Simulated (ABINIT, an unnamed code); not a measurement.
# BN (P6_3/mmc): response to strain, field and displacements, part 2 of 3

Wanted: the second derivatives of the energy of BN (P6_3/mmc) by strain, field and displacement.

ABINIT 10.8.3; DFT LDA, scalar-relativistic, plane waves, PseudoDojo norm-conserving pseudopotentials.

So far. Step 3 (Relaxing the cell and atoms): The volume changes by -2.9 % in this run and stands -2.9 % from the first cell. The relaxed cell has a = 2.489, c = 6.488 Å (conventional setting).

The database entry behind the starting cell differs from later determinations by our own check (about 0.3 % short, minor phase), so it need not match the best structure at ambient conditions.

**6. Zone-centre response**

The derivative of the wavefunctions by k comes first, since the response to a field is built on it; then the field and the displacements that symmetry doesn't supply are solved at q = 0. Strain perturbations add the elastic tensor; with an inversion centre the piezoelectric one vanishes.

It reads the wavefunctions written in step 4.

dfpt_gamma.abi reads:

```
ndtset 2

# common to the responses
getwfk_filepath "gso_WFK"
kptopt 2
nqpt 1
qpt 0.0 0.0 0.0
asr 0
chneut 0

# d/dk
rfelfd1 2
rfdir1 1 1 1
iscf1 -3
tolwfr1 1.0d-20

# displacements, field, strain
rfphon2 1
rfatpol2 1 4
rfdir2 1 1 1
rfelfd2 3
getddk2 1
rfstrs2 3
tolvrs2 1.0d-10
prtwf2 0

# basis, mesh and filling
ecut 44.0
ecutsm 3.0
ngkpt 9 9 4
nshiftk 1
shiftk 0.0 0.0 0.5
istwfk *1
occopt 1
nband 8
nstep 100
diemac 9.0
prtebands 0
prtgsr 0
useylm 1

# cell and atoms
acell 3*1.0 Angstrom
rprim 
    2.48914528 0.0 0.0
    -1.24457264 2.155663046 0.0
    0.0 0.0 6.488043411
ntypat 2
znucl 5 7
natom 4
typat 1 1 2 2
xred 
    1/3 2/3 0.25
    2/3 1/3 0.75
    1/3 2/3 0.75
    2/3 1/3 0.25
pp_dirpath "./pseudo"
pseudos "B.upf, N.upf"
```

Started as:

```bash
$ OMP_NUM_THREADS=1 mpirun -n 8 abinit dfpt_gamma.abi > dfpt_gamma.log
```

Numbers of over 12 decimals in the logs are rounded to 6 here.

dfpt_gamma.abo, the main output file:

```text
[banners, grids, parts of the stress and lines that vanish by symmetry left out]
- input  file    -> dfpt_gamma.abi
- output file    -> dfpt_gamma.abo
- root for input  files -> dfpt_gammai
[...]
DATASET    1 : space group P6_3/m m c (#194); Bravais hP (primitive hexag.)
[...]
nfft =       67500          nkpt =         162
[...]
DATASET    2 : space group P6_3/m m c (#194); Bravais hP (primitive hexag.)
[...]
nfft =       67500          nkpt =         162
[...]
== DATASET  1 ==================================================================
[...]
cutoff_energies: {ecut:  44.0, pawecutdg:  -1.0, }
[...]
-  7.00000   5.00000  180309                  znucl, zion, pspdat
[...]
Perturbation : derivative vs k along direction   1
[...]
-ETOT  1  -38.942358497640     -3.894E+01 1.438E+00 0.000E+00
 ETOT  2  -39.045752829040     -1.034E-01 1.105E-02 0.000E+00
 ETOT  3  -39.046568970228     -8.161E-04 1.918E-04 0.000E+00
 ETOT  4  -39.046582585698     -1.362E-05 4.262E-06 0.000E+00
 ETOT  5  -39.046582904412     -3.187E-07 1.724E-07 0.000E+00
[...]
At SCF step   15   max residual=  9.95E-21 < tolwfr=  1.00E-20 =>converged.
[...]
Perturbation : derivative vs k along direction   2
[...]
-ETOT  1  -38.943293494355     -3.894E+01 1.438E+00 0.000E+00
[...]
At SCF step   15   max residual=  9.94E-21 < tolwfr=  1.00E-20 =>converged.
[...]
Perturbation : derivative vs k along direction   3
[...]
-ETOT  1  -4.266933     -4.267E+00 2.439E-02 0.000E+00
[...]
At SCF step   15   max residual=  9.99E-21 < tolwfr=  1.00E-20 =>converged.
[...]
1        1       1.4523008331    0.0000000000
     1        2      -0.5030917662   -0.0000000000
     1        3       0.0000000000    0.0000000000
     2        1      -0.5030917662   -0.0000000000
     2        2       0.8713804998    0.0000000000
     2        3       0.0000000000    0.0000000000
     3        1       0.0000000000    0.0000000000
     3        2       0.0000000000    0.0000000000
     3        3       0.6573740537    0.0000000000
[...]
== DATASET  2 ==================================================================
[...]
cutoff_energies: {ecut:  44.0, pawecutdg:  -1.0, }
[...]
Perturbation : displacement of atom   1   along direction   1
[...]
-ETOT  1   10.398992610525     -1.509E+02 3.088E-01 1.309E+03
[...]
At SCF step    9       vres2   =  1.14E-12 < tolvrs=  1.00E-10 =>converged.
[...]
Perturbation : displacement of atom   1   along direction   3
[...]
-ETOT  1   23.335809986236     -7.850E+02 1.222E+00 3.111E+03
[...]
At SCF step   10       vres2   =  4.63E-11 < tolvrs=  1.00E-10 =>converged.
[...]
Perturbation : displacement of atom   3   along direction   1
[...]
-ETOT  1   11.896951882913     -8.218E+02 1.301E+00 3.381E+03
[...]
At SCF step   10       vres2   =  1.64E-12 < tolvrs=  1.00E-10 =>converged.
[...]
Perturbation : displacement of atom   3   along direction   3
[...]
-ETOT  1   39.409726049531     -5.837E+03 7.104E+00 2.084E+05
[...]
At SCF step   11       vres2   =  4.03E-12 < tolvrs=  1.00E-10 =>converged.
[...]
Perturbation : homogeneous electric field along direction   1
[...]
-ETOT  1  -168.58719750467     -1.686E+02 3.813E+00 7.169E+03
[...]
Perturbation : homogeneous electric field along direction   3
[...]
-ETOT  1  -7.762319     -7.762E+00 3.869E-01 7.258E+03
[...]
-ETOT  1   11.173900044265     -2.340E+01 1.450E+01 7.556E+03
[...]
-ETOT  1   11.215176655208     -2.336E+01 8.839E+00 7.596E+03
[...]
-ETOT  1   12.004929641693     -2.719E+01 1.421E+00 4.891E+04
[...]
-ETOT  1  0.183731     -1.580E+01 4.385E-01 3.246E+02
[...]
-ETOT  1  0.181256     -1.580E+01 2.924E-01 3.239E+02
[...]
At SCF step    9       vres2   =  2.30E-11 < tolvrs=  1.00E-10 =>converged.
[...]
-ETOT  1   3.910450     -1.541E+01 5.588E-01 2.657E+03
[...]
ETOT  8   3.141607     -1.954E-11 1.305E-11 1.959E-10
 ETOT  9   3.141607     -3.020E-13 1.155E-13 1.065E-11
 At SCF step    9       vres2   =  1.06E-11 < tolvrs=  1.00E-10 =>converged.
[...]
Dielectric tensor, in cartesian coordinates,
[...]
1    6   1    6         4.8431594926        -0.0000000000
   1    6   2    6        -0.0000000000        -0.0000000000
   1    6   3    6        -0.0000000000        -0.0000000000
   2    6   1    6        -0.0000000000        -0.0000000000
   2    6   2    6         4.8431594919        -0.0000000000
   2    6   3    6        -0.0000000000        -0.0000000000
   3    6   1    6        -0.0000000000        -0.0000000000
   3    6   2    6        -0.0000000000        -0.0000000000
   3    6   3    6         2.8422085081        -0.0000000000
  Effective charges, in cartesian coordinates,
[...]
1    1   1    6         2.6972025412         0.0000000000
   2    1   1    6        -0.0000000000         0.0000000000
   3    1   1    6         0.0000000000         0.0000000000
   1    2   1    6         2.6972025412         0.0000000000
   2    2   1    6        -0.0000000000         0.0000000000
[...]
Effective charges, in cartesian coordinates,
[...]
Rigid-atom elastic tensor , in cartesian coordinates,
[...]
2    4   2    7        -0.2693022405         0.0000000000
   2    4   3    7         0.0000000000         0.0000000000
   2    4   1    8        -0.0000000661         0.0000000000
   2    4   2    8         0.0000000048         0.0000000000
   2    4   3    8        -0.0000000001         0.0000000000
   3    4   1    7        -0.0000000720         0.0000000000
[...]
Rigid-atom proper piezoelectric tensor, in cartesian coordinates,
[...]
3    6   2    8         0.0000000000         0.0000000000
   3    6   3    8         0.0000000000         0.0000000000
  Phonon wavevector (reduced coordinates) :  0.00000  0.00000  0.00000
 Phonon energies in Hartree :
[...]
Phonon frequencies in cm-1    :
- -8.996678E-02  7.523434E-01  7.523438E-01  5.025987E+01  5.025987E+01
-  1.132065E+02  7.565268E+02  8.173423E+02  1.385809E+03  1.385809E+03
-  1.385848E+03  1.385848E+03
  Phonon at Gamma, with non-analyticity in the
[...]
Phonon energies in Hartree :
[...]
Phonon frequencies in cm-1    :
- -8.996680E-02  7.523434E-01  7.525827E-01  5.025987E+01  5.025987E+01
-  1.132065E+02  7.565268E+02  8.173423E+02  1.385809E+03  1.385809E+03
-  1.385848E+03  1.617571E+03
  Phonon at Gamma, with non-analyticity in the
[...]
Phonon energies in Hartree :
[...]
Phonon frequencies in cm-1    :
- -8.996679E-02  7.523438E-01  7.525823E-01  5.025987E+01  5.025987E+01
-  1.132065E+02  7.565268E+02  8.173423E+02  1.385809E+03  1.385809E+03
-  1.385848E+03  1.617571E+03
  Phonon at Gamma, with non-analyticity in the
[...]
Phonon energies in Hartree :
[...]
Phonon frequencies in cm-1    :
- -8.923871E-02  7.523434E-01  7.523438E-01  5.025987E+01  5.025987E+01
-  1.132065E+02  8.173423E+02  8.252494E+02  1.385809E+03  1.385809E+03
-  1.385848E+03  1.385848E+03
[...]
fcart2     0.0000000000E+00  0.0000000000E+00  0.0000000000E+00
           strten2     0.0000000000E+00  0.0000000000E+00  0.0000000000E+00
================================================================================
```

Numbers from this step:

- miss of the charge sum rule: 2.92e-4 e
- largest acoustic frequency at the zone centre before the sum rule: 0.75 cm⁻¹
- highest optical zone-centre mode (no LO-TO term): 1386 cm⁻¹
- lowest optical zone-centre mode: 50.26 cm⁻¹
- mean high-frequency dielectric constant: 4.176
- largest Born charge in size (third of the trace): 2.070 e

Born charge (rows field, columns displacement), before the sum rule (e), principal values of the symmetric part by kind of site:

| atom | atoms with these values | low | middle | high | mean |
| --- | --- | --- | --- | --- | --- |
| B1 | 2 | 0.82 | 2.70 | 2.70 | 2.07 |
| N3 | 2 | -2.70 | -2.70 | -0.82 | -2.07 |

In full for N3:

```
-2.70  0.00  0.00
 0.00 -2.70  0.00
 0.00  0.00 -0.82
```

High-frequency dielectric tensor:

```
4.84 0.00 0.00
0.00 4.84 0.00
0.00 0.00 2.84
```

The acoustic modes at Γ come out as far as 0.8 cm⁻¹ from zero, where they should vanish, a small numerical error; the Born charges miss their sum rule by 2.9e-4 e, which is good.

**7. Zone-centre analysis**

anaddb reads the merged derivatives, imposes the acoustic sum rule and charge neutrality, and adds the LO-TO term along chosen directions. Relaxed-ion constants follow from the clamped ones, the internal strain and the force constants.

anaddb.abi reads:

```
ddb_filepath "gamma_DDB"
output_file "anaddb.abo"
outdata_prefix "anaddb"
asr 1
chneut 1
enunit 2
eivec 1
nph1l 1
qph1l 0.0 0.0 0.0 1.0
dieflag 3
nph2l 3
qph2l 
    1.0 0.0 0.0 0.0
    0.0 0.0 1.0 0.0
    1.0 1.0 1.0 0.0
elaflag 3
instrflag 1
```

mrgddb.in reads:

```
gamma_DDB
merged
2
dfpt_gammao_DS2_DDB
gso_DDB
```

Started as:

```bash
$ mrgddb < mrgddb.in > mrgddb.log
$ OMP_NUM_THREADS=1 anaddb anaddb.abi > anaddb.log
```

anaddb.abo, the main output file:

```text
[banners, grids, parts of the stress and lines that vanish by symmetry left out]
-outvars_anaddb: echo values of input variables ----------------------

 Flags :
[...]
Dielectric Tensor and Effective Charges
[...]
Effective charge tensors after
[...]
Phonon wavevector (reduced coordinates) :  0.00000  0.00000  0.00000
 Phonon energies in Hartree :
[...]
Phonon energies in meV     :
-  0.000000E+00  0.000000E+00  0.000000E+00  6.230732E+00  6.230732E+00
-  1.403582E+01  9.379737E+01  1.013375E+02  1.718184E+02  1.718184E+02
-  1.718232E+02  1.718232E+02
 Phonon frequencies in cm-1    :
-  0.000000E+00  0.000000E+00  0.000000E+00  5.025424E+01  5.025424E+01
-  1.132065E+02  7.565268E+02  8.173423E+02  1.385809E+03  1.385809E+03
-  1.385847E+03  1.385847E+03
 Phonon frequencies in Thz     :
-  0.000000E+00  0.000000E+00  0.000000E+00  1.506584E+00  1.506584E+00
-  3.393847E+00  2.268010E+01  2.450331E+01  4.154551E+01  4.154551E+01
-  4.154666E+01  4.154666E+01
 Phonon energies in Kelvin  :
-  0.000000E+00  0.000000E+00  0.000000E+00  7.230464E+01  7.230464E+01
-  1.628789E+02  1.088473E+03  1.175973E+03  1.993870E+03  1.993870E+03
-  1.993925E+03  1.993925E+03
[...]
-  1  0.00000000E+00  0.00000000E+00 -3.32448087E-03
-     0.00000000E+00  0.00000000E+00  0.00000000E+00
-  2  0.00000000E+00  0.00000000E+00 -3.32448087E-03
-     0.00000000E+00  0.00000000E+00  0.00000000E+00
-  3  0.00000000E+00  0.00000000E+00 -3.32448083E-03
-     0.00000000E+00  0.00000000E+00  0.00000000E+00
-  4  0.00000000E+00  0.00000000E+00 -3.32448083E-03
-     0.00000000E+00  0.00000000E+00  0.00000000E+00
[...]
-  1  2.04921189E-06 -3.32448021E-03  0.00000000E+00
-     0.00000000E+00  0.00000000E+00  0.00000000E+00
-  2  2.04921189E-06 -3.32448021E-03  0.00000000E+00
-     0.00000000E+00  0.00000000E+00  0.00000000E+00
-  3  2.04921190E-06 -3.32448023E-03  0.00000000E+00
-     0.00000000E+00  0.00000000E+00  0.00000000E+00
-  4  2.04921190E-06 -3.32448023E-03  0.00000000E+00
-     0.00000000E+00  0.00000000E+00  0.00000000E+00
[...]
-  1  3.32448021E-03  2.04921082E-06  0.00000000E+00
-     0.00000000E+00  0.00000000E+00  0.00000000E+00
-  2  3.32448021E-03  2.04921082E-06  0.00000000E+00
-     0.00000000E+00  0.00000000E+00  0.00000000E+00
-  3  3.32448023E-03  2.04921083E-06  0.00000000E+00
-     0.00000000E+00  0.00000000E+00  0.00000000E+00
-  4  3.32448023E-03  2.04921083E-06  0.00000000E+00
-     0.00000000E+00  0.00000000E+00  0.00000000E+00
[...]
-  1  1.21750656E-05  3.32692480E-03  0.00000000E+00
-     0.00000000E+00  0.00000000E+00  0.00000000E+00
-  2 -1.21750656E-05 -3.32692480E-03  0.00000000E+00
-     0.00000000E+00  0.00000000E+00  0.00000000E+00
[...]
-     1         -0.000000    -0.000000    -0.000000     0.000000
-     2         -0.000000     0.000000    -0.000000     0.000000
-     3         -0.000000    -0.000000     0.000000     0.000000
-     4         -0.000000    -0.000000     0.000000     0.000000
-     5         -0.000000    -0.000000     0.000000     0.000000
[...]
-     9          0.000000    -0.000000     0.000000     0.000000
[...]
-   1     Real    0.0000E+00  0.0000E+00  0.0000E+00  0.0000E+00  0.0000E+00  0.0000E+00  0.0000E+00
[...]
-   2     Real    0.0000E+00  0.0000E+00  0.0000E+00  0.0000E+00  0.0000E+00  0.0000E+00  0.0000E+00
[...]
-   3     Real    0.0000E+00  0.0000E+00  0.0000E+00  0.0000E+00  0.0000E+00  0.0000E+00  0.0000E+00
[...]
-   4     Real    0.0000E+00  0.0000E+00  0.0000E+00  0.0000E+00  0.0000E+00  0.0000E+00  0.0000E+00
[...]
-   5     Real    0.0000E+00  0.0000E+00  0.0000E+00  0.0000E+00  0.0000E+00  0.0000E+00  0.0000E+00
[...]
-   9     Real    0.0000E+00  0.0000E+00  0.0000E+00  0.0000E+00  0.0000E+00  0.0000E+00  0.0000E+00
[...]
-  10     Real    0.0000E+00  0.0000E+00  0.0000E+00  0.0000E+00  0.0000E+00  0.0000E+00  0.0000E+00
[...]
-  11     Real    1.3082E-03  0.0000E+00  0.0000E+00 -4.7878E-11  0.0000E+00  0.0000E+00  1.3082E-03
[...]
-  12     Real    0.0000E+00  1.3082E-03  0.0000E+00  4.7878E-11  0.0000E+00  0.0000E+00  1.3082E-03
[...]
Phonon at Gamma, with non-analyticity in the
[...]
Phonon energies in Hartree :
[...]
Phonon energies in meV     :
[...]
-  1.718232E+02  2.005534E+02
 Phonon frequencies in cm-1    :
[...]
-  1.385847E+03  1.617572E+03
 Phonon frequencies in Thz     :
[...]
-  4.154666E+01  4.849359E+01
 Phonon energies in Kelvin  :
[...]
-  1.993925E+03  2.327325E+03
[...]
Phonon at Gamma, with non-analyticity in the
[...]
Phonon energies in Hartree :
[...]
Phonon energies in meV     :
[...]
-  1.718232E+02  1.718232E+02
 Phonon frequencies in cm-1    :
[...]
-  1.385847E+03  1.385847E+03
 Phonon frequencies in Thz     :
[...]
-  4.154666E+01  4.154666E+01
 Phonon energies in Kelvin  :
[...]
-  1.993925E+03  1.993925E+03
[...]
-  4  0.00000000E+00  0.00000000E+00 -3.32448084E-03
-     0.00000000E+00  0.00000000E+00  0.00000000E+00
[...]
-  1  5.15627693E-07 -3.32448080E-03  0.00000000E+00
-     0.00000000E+00  0.00000000E+00  0.00000000E+00
-  2  5.15627693E-07 -3.32448080E-03  0.00000000E+00
-     0.00000000E+00  0.00000000E+00  0.00000000E+00
-  3  5.15627696E-07 -3.32448082E-03  0.00000000E+00
-     0.00000000E+00  0.00000000E+00  0.00000000E+00
-  4  5.15627696E-07 -3.32448082E-03  0.00000000E+00
-     0.00000000E+00  0.00000000E+00  0.00000000E+00
[...]
-  1  3.32448080E-03  5.15624614E-07  0.00000000E+00
-     0.00000000E+00  0.00000000E+00  0.00000000E+00
[...]
Phonon at Gamma, with non-analyticity in the
[...]
Phonon energies in Hartree :
[...]
Phonon energies in meV     :
-  0.000000E+00  0.000000E+00  0.000000E+00  6.230732E+00  6.230732E+00
-  1.403582E+01  9.522539E+01  1.013375E+02  1.718184E+02  1.718184E+02
-  1.718232E+02  1.946889E+02
 Phonon frequencies in cm-1    :
-  0.000000E+00  0.000000E+00  0.000000E+00  5.025424E+01  5.025424E+01
-  1.132065E+02  7.680446E+02  8.173423E+02  1.385809E+03  1.385809E+03
-  1.385847E+03  1.570272E+03
 Phonon frequencies in Thz     :
-  0.000000E+00  0.000000E+00  0.000000E+00  1.506584E+00  1.506584E+00
-  3.393847E+00  2.302540E+01  2.450331E+01  4.154551E+01  4.154551E+01
-  4.154666E+01  4.707556E+01
 Phonon energies in Kelvin  :
-  0.000000E+00  0.000000E+00  0.000000E+00  7.230464E+01  7.230464E+01
-  1.628789E+02  1.105045E+03  1.175973E+03  1.993870E+03  1.993870E+03
-  1.993925E+03  2.259271E+03
[...]
-  3 -2.06525288E-03  2.06525288E-03  0.00000000E+00
-     0.00000000E+00  0.00000000E+00  0.00000000E+00
-  4 -2.06525288E-03  2.06525288E-03  0.00000000E+00
-     0.00000000E+00  0.00000000E+00  0.00000000E+00
[...]
Direction                     Dielectric constant
[...]
Elastic Tensor (clamped ion) (unit:10^2GP):
[...]
Elastic Tensor (relaxed ion) (unit:10^2GP):
[...]
0.0000000  -0.0000000   0.0000000   0.0000000  18.1466573  -0.0000016
   0.0000000  -0.0000000  -0.0000000   0.0000000  -0.0000016   0.2843793
-
```

Read from the output:

```yaml
lowest_optical_zone_centre_mode: 50.25 cm⁻¹
mean_static_dielectric_constant: 5.526
highest_mode_moved_by_the_lo_to_term: 1618 cm⁻¹
```

No LO-TO term; unit eigenvectors of the mass-weighted matrix, from anaddb's displacements. The modes at Γ (shares of kinetic energy by element, %):

| mode | frequency (cm⁻¹) | B % | N % |
| --- | --- | --- | --- |
| 1 | 0.0 | 44 | 56 |
| 2 | 0.0 | 44 | 56 |
| 3 | 0.0 | 44 | 56 |
| 4 | 50.3 | 44 | 56 |
| 5 | 50.3 | 44 | 56 |
| 6 | 113.2 | 44 | 56 |
| 7 | 756.5 | 56 | 44 |
| 8 | 817.3 | 56 | 44 |
| 9 | 1385.8 | 56 | 44 |
| 10 | 1385.8 | 56 | 44 |
| 11 | 1385.8 | 56 | 44 |
| 12 | 1385.8 | 56 | 44 |

Displacements in mode 4 (50.3 cm⁻¹), the largest set to 1:
```
B1   0.00  1.00  0.00
B2   0.00 -1.00  0.00
N3   0.00 -1.00  0.00
N4   0.00  1.00  0.00
```

Displacements in mode 10 (1385.8 cm⁻¹), the largest set to 1:
```
B1   0.00  1.00  0.00
B2   0.00 -1.00  0.00
N3   0.00  0.77  0.00
N4   0.00 -0.77  0.00
```

Static dielectric tensor (ions relaxed, fixed cell):

```
6.60 0.00 0.00
0.00 6.60 0.00
0.00 0.00 3.38
```

C, clamped ions (GPa):

```
959.1 172.2   2.4   0.0   0.0   0.0
172.2 959.1   2.4   0.0   0.0   0.0
  2.4   2.4  28.3   0.0   0.0   0.0
  0.0   0.0   0.0   5.5   0.0   0.0
  0.0   0.0   0.0   0.0   5.5   0.0
  0.0   0.0   0.0   0.0   0.0 393.4
```

C, relaxed ions (GPa):

```
917.3 214.0   2.4   0.0   0.0   0.0
214.0 917.3   2.4   0.0   0.0   0.0
  2.4   2.4  28.3   0.0   0.0   0.0
  0.0   0.0   0.0   5.5   0.0   0.0
  0.0   0.0   0.0   0.0   5.5   0.0
  0.0   0.0   0.0   0.0   0.0 351.6
```

The rule moves no optical mode by more than 0.1 cm⁻¹.

(Continued in part 3 of 3.)

[Host names and launcher messages were left out of these logs when they were recorded.]

[Logs are printed without paths, hosts, clocks, repeated set-up lines and the standing remarks that a program may print on its own settings, such as how far it seeks lower states.]

[Hosts, paths, dates, database ids (printed as entryN), source tags and the programs' standing remarks are cut or masked in the printed files.]
